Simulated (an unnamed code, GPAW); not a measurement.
# Energy-loss spectra of CdI2 (model structure) at finite momentum

What would EELS show for CdI2 (model structure) at finite q? The cell was made here by substitution or stacking, whether or not such a phase is known. The cell is first relaxed with the unnamed code.

Calculated with GPAW 26.7.0; DFT, revPBE, plane-wave PAW (GPAW data sets), scalar-relativistic, RPA, finite momentum transfer.

Report form: the programs' logs are mostly left out.

## 1. The structure

The cell holds 3 atoms: 2 I and 1 Cd. Its edges and angles: a = 4.302 Å, b = 4.302 Å, c = 30.578 Å, α = 90.0°, β = 90.0°, γ = 60.0°. All Br replaced by I in a single layer of CdBr2. Vacuum lies along c. The height across the vacuum is the one that the program set for its solve, not the one typed.

## 2. Relaxation

The structure was built or cut out here, so it is relaxed before any spectrum is computed.

This step: DFT, revPBE, plane-wave PAW, default files, scalar-relativistic, relaxation (unnamed code).

File input.yaml:

```yaml
crystal:
  lattice:
    - [4.3017968742, 0.0, 0.0]
    - [2.1508984371, 3.725465375, 0.0]
    - [0.0, 0.0, 19.11166667]
  atoms:
    - { symbol: I, position: [0.0, 0.0, 0.58865788] }
    - { symbol: I, position: [0.3333333333, 0.3333333333, 0.41134212] }
    - { symbol: Cd, position: [0.6666666667, 0.6666666667, 0.5] }
  periodic: [true, true, false]
kpoints:
  mp_grid: { grid: [6, 6, 1] }
scf:
  occupations: { method: fermi_dirac, width: 0.05 }
hamiltonian:
  xc: revpbe
output:
  forces: true
  stress: true
relax:
  f_tol: 0.02
  max_steps: 50
  cell: {}
```

On the command line:

```
$ dft run input.yaml --threads 1 --pin off --max-ram 4096MiB --backend cpu --events-out ev --progress --plain --runs-dir out
```

Elapsed: 31 s, on 1 thread of Arm Neoverse V2, shared host; peak memory 0.61 GiB.

With the open boundary the program solves in a cell lengthened to 30.6 Å along the normal; volumes below are of that cell.

Step by step:

| step | energy less that of the first step (eV) | largest force component (eV/Å) | volume (Å³) |
| --- | --- | --- | --- |
| 1 | 0.0000 | 0.3185 | 490.04 |
| 2 | -0.0244 | 0.1495 | 496.76 |
| 3 | -0.0344 | 0.0292 | 502.67 |
| 4 | -0.0375 | 0.0147 | 510.36 |
| 5 | -0.0377 | 0.0018 | 512.91 |
| 6* | -0.0384 | 0.0018 | 512.91 |

Relaxation steps marked * repeat the geometry before them on a plane-wave basis chosen anew for their cell, so energy and pressure can jump there.

The run keeps the 12 symmetry operations that it works with, so distortions that break them were not tested.

| cell as run | before | after | change |
| --- | --- | --- | --- |
| a (Å) | 4.302 | 4.401 | +2.3 % |
| b (Å) | 4.302 | 4.401 | +2.3 % |

The atoms that moved most (Å, along periodic axes as changes of fractional coordinates times the final cell, across vacuum about the mean position):

```csv
atom,dx,dy,dz,length
I1,0.000,0.000,0.028,0.028
I2,0.000,0.000,-0.028,0.028
```

The relaxed structure:

```cif
data_structure
_symmetry_space_group_name_H-M 'P 1'
_symmetry_Int_Tables_number 1
_cell_length_a 4.4010
_cell_length_b 4.4010
_cell_length_c 30.5776
_cell_angle_alpha 90.000
_cell_angle_beta 90.000
_cell_angle_gamma 60.000
_cell_volume 512.91
loop_
_atom_site_label
_atom_site_type_symbol
_atom_site_fract_x
_atom_site_fract_y
_atom_site_fract_z
_atom_site_occupancy
I1 I 0.00000 0.00000 0.36885 1
I2 I 0.33333 0.33333 0.25617 1
Cd3 Cd 0.66667 0.66667 0.31251 1
```

The relaxation ends with a largest force component of 0.0018 eV/Å.

## 3. Ground state

First the ground state: is it a metal or has it a gap?

This step: DFT, revPBE, plane-wave PAW (GPAW data sets), scalar-relativistic, ground state (GPAW 26.7.0).

The cell differs from the one that the last finished run ended in (c 30.578 → 19.112 Å).

File gs.py:

```python
from ase import Atoms
from ase.dft.bandgap import bandgap
from gpaw import GPAW, PW, FermiDirac

atoms = Atoms(['I', 'I', 'Cd'],
              cell=[[4.401025774111, 0.000000000029, 0.000000000000],
                    [2.200512887031, 3.811400123105, 0.000000000000],
                    [0.000000000000, 0.000000000000, 19.111666670000]],
              scaled_positions=[[1.000000000000, 1.000000000000, 0.590137095200],
                                [0.333333333333, 0.333333333333, 0.409862904800],
                                [0.666666666667, 0.666666666667, 0.500000000000]],
              pbc=[True, True, False])
atoms.calc = GPAW(mode=PW(500), xc='revPBE', kpts={'size': (6, 6, 1), 'gamma': True},
                  occupations=FermiDirac(0.05), maxiter=150, txt='gs.txt')
print('energy (eV)', atoms.get_potential_energy())
print('Fermi level (eV)', atoms.calc.get_fermi_level())
print('valence electrons', atoms.calc.get_number_of_electrons())
print('gap (eV)', bandgap(atoms.calc, output=None)[0])
print('direct gap (eV)', bandgap(atoms.calc, direct=True, output=None)[0])
atoms.calc.write('gs.gpw')
```

On the command line:

```
$ OMP_NUM_THREADS=1 python gs.py
```

This step gave:

- energy: -4.982 eV
- Fermi energy: -1.890 eV
- gap on the k-mesh: 2.552 eV
- direct gap on the mesh: 2.684 eV
- electrons: 26

There is a gap, 2.55 eV on this mesh (points off the mesh can give less).

## 4. Bands for the response

The response needs many more empty bands than the density does.

This step: DFT, revPBE, plane-wave PAW (GPAW data sets), scalar-relativistic, bands at fixed density (GPAW 26.7.0).

File nscf.py:

```python
from ase.dft.bandgap import bandgap
from gpaw import GPAW, FermiDirac

calc = GPAW('gs.gpw').fixed_density(kpts={'size': (18, 18, 1), 'gamma': True}, nbands=66, convergence={'bands': 60},
                                    occupations=FermiDirac(0.001), txt='nscf.txt')
print('gap (eV)', bandgap(calc, output=None)[0])
print('direct gap (eV)', bandgap(calc, direct=True, output=None)[0])
print('top band over the Fermi level (eV)', min(calc.get_eigenvalues(kpt=k)[59] for k in range(len(calc.get_ibz_k_points()))) - calc.get_fermi_level())
calc.write('full.gpw', mode='all')
```

On the command line:

```
$ OMP_NUM_THREADS=1 python nscf.py
```

Read-outs, printed or worked out from the files:

| Property | Result |
| --- | --- |
| gap on the k-mesh | 2.546 eV |

## 5. Loss at finite momentum

At finite momentum transfer the loss function −Im 1/ε shows plasmons and single-particle transitions.

This step: DFT, revPBE, plane-wave PAW (GPAW data sets), scalar-relativistic, RPA, finite momentum transfer (GPAW 26.7.0).

File eels.py:

```python
import numpy as np
from gpaw.response.df import DielectricFunction

df = DielectricFunction('full.gpw', frequencies={'type': 'nonlinear', 'domega0': 0.03, 'omega2': 8},
                        ecut=50,
                        eta=0.2,
                        nbands=60,
                        truncation='2D',
                        txt='df.txt')
for i, q_c in enumerate([[0.0555555556, 0.0555555556, 0.0000000000], [0.1666666667, 0.1666666667, 0.0000000000], [0.3333333333, 0.3333333333, 0.0000000000], [0.5000000000, 0.5000000000, 0.0000000000], [0.7777777778, 0.7777777778, 0.0000000000], [1.0000000000, 1.0000000000, 0.0000000000]]):
    df.get_eels_spectrum(xc='RPA', q_c=np.array(q_c), filename=f'eels_{i}.csv')
```

On the command line:

```
$ OMP_NUM_THREADS=1 python eels.py
```

This step gave:

| Item | Value |
| --- | --- |
| centre of weight of the strongest loss peak in the window | 8.795 eV |

The loss function −Im 1/ε(q,E) has structure finer than the step of the table below, so its rows give means over 1 eV, whole bins alone (the curve runs from 0 to 16.5 eV). Peaks (eV: height): q = 0.09 Å⁻¹ 5.9: 0.770, 7.7: 1.02, 9.1: 1.03; q = 0.27 Å⁻¹ 12.0: 0.594; q = 0.55 Å⁻¹ 8.0: 0.275; q = 1.28 Å⁻¹ 10.2: 0.147.

The momentum lies along (0.87, 0.50, 0.00); shown as far as the bands summed reach, 17 eV; for a sheet the height is as the program scales it. The loss function −Im 1/ε(q,E) by energy loss; means over each step:

| energy loss (eV) | q = 0.09 Å⁻¹ | q = 0.27 Å⁻¹ | q = 0.55 Å⁻¹ | q = 0.82 Å⁻¹ | q = 1.28 Å⁻¹ |
| --- | --- | --- | --- | --- | --- |
| 1 | 0.00624 | 0.00252 | 0.00150 | 0.00106 | 5.9e-4 |
| 2 | 0.0178 | 0.00668 | 0.00399 | 0.00295 | 0.00157 |
| 3 | 0.0965 | 0.0312 | 0.0184 | 0.0146 | 0.00771 |
| 4 | 0.330 | 0.109 | 0.0699 | 0.0518 | 0.0220 |
| 5 | 0.394 | 0.150 | 0.0910 | 0.0534 | 0.0207 |
| 6 | 0.675 | 0.212 | 0.0805 | 0.0564 | 0.0321 |
| 7 | 0.787 | 0.287 | 0.144 | 0.0957 | 0.0654 |
| 8 | 0.947 | 0.441 | 0.250 | 0.137 | 0.0814 |
| 9 | 0.990 | 0.452 | 0.213 | 0.157 | 0.0960 |
| 10 | 0.858 | 0.498 | 0.269 | 0.180 | 0.141 |
| 11 | 0.742 | 0.566 | 0.302 | 0.204 | 0.117 |
| 12 | 0.598 | 0.580 | 0.349 | 0.201 | 0.113 |
| 13 | 0.497 | 0.517 | 0.352 | 0.210 | 0.124 |
| 14 | 0.435 | 0.463 | 0.349 | 0.232 | 0.145 |
| 15 | 0.386 | 0.464 | 0.368 | 0.250 | 0.166 |
| 16 | 0.317 | 0.397 | 0.385 | 0.302 | 0.168 |

## 6. Summary of results

```json
{
  "centre of weight of the strongest loss peak in the window (loss at finite momentum, q = 0.09 per Å)": "8.79 eV"
}
```

At q = 0.09 Å⁻¹ the loss function has distinct maxima near 4.2 eV, 5.9 eV, 7.7 eV and 9.1 eV. Heights and fine structure depend on the k-mesh and the broadening typed. Spin-orbit coupling is left out although heavy atoms are present. The window ends at 17 eV, and stronger loss can lie above it. Excitons are missing, and the revPBE gap sets the onset of loss too low as a rule.

[Machine, clock and banner lines and Python warnings are left out of the logs.]

[Logs are printed without paths, hosts, clocks, repeated set-up lines and the standing remarks that a program may print on its own settings, such as how far it seeks lower states.]

[Hosts, paths, dates, database ids (printed as entryN), source tags and the programs' standing remarks are cut or masked in the printed files.]
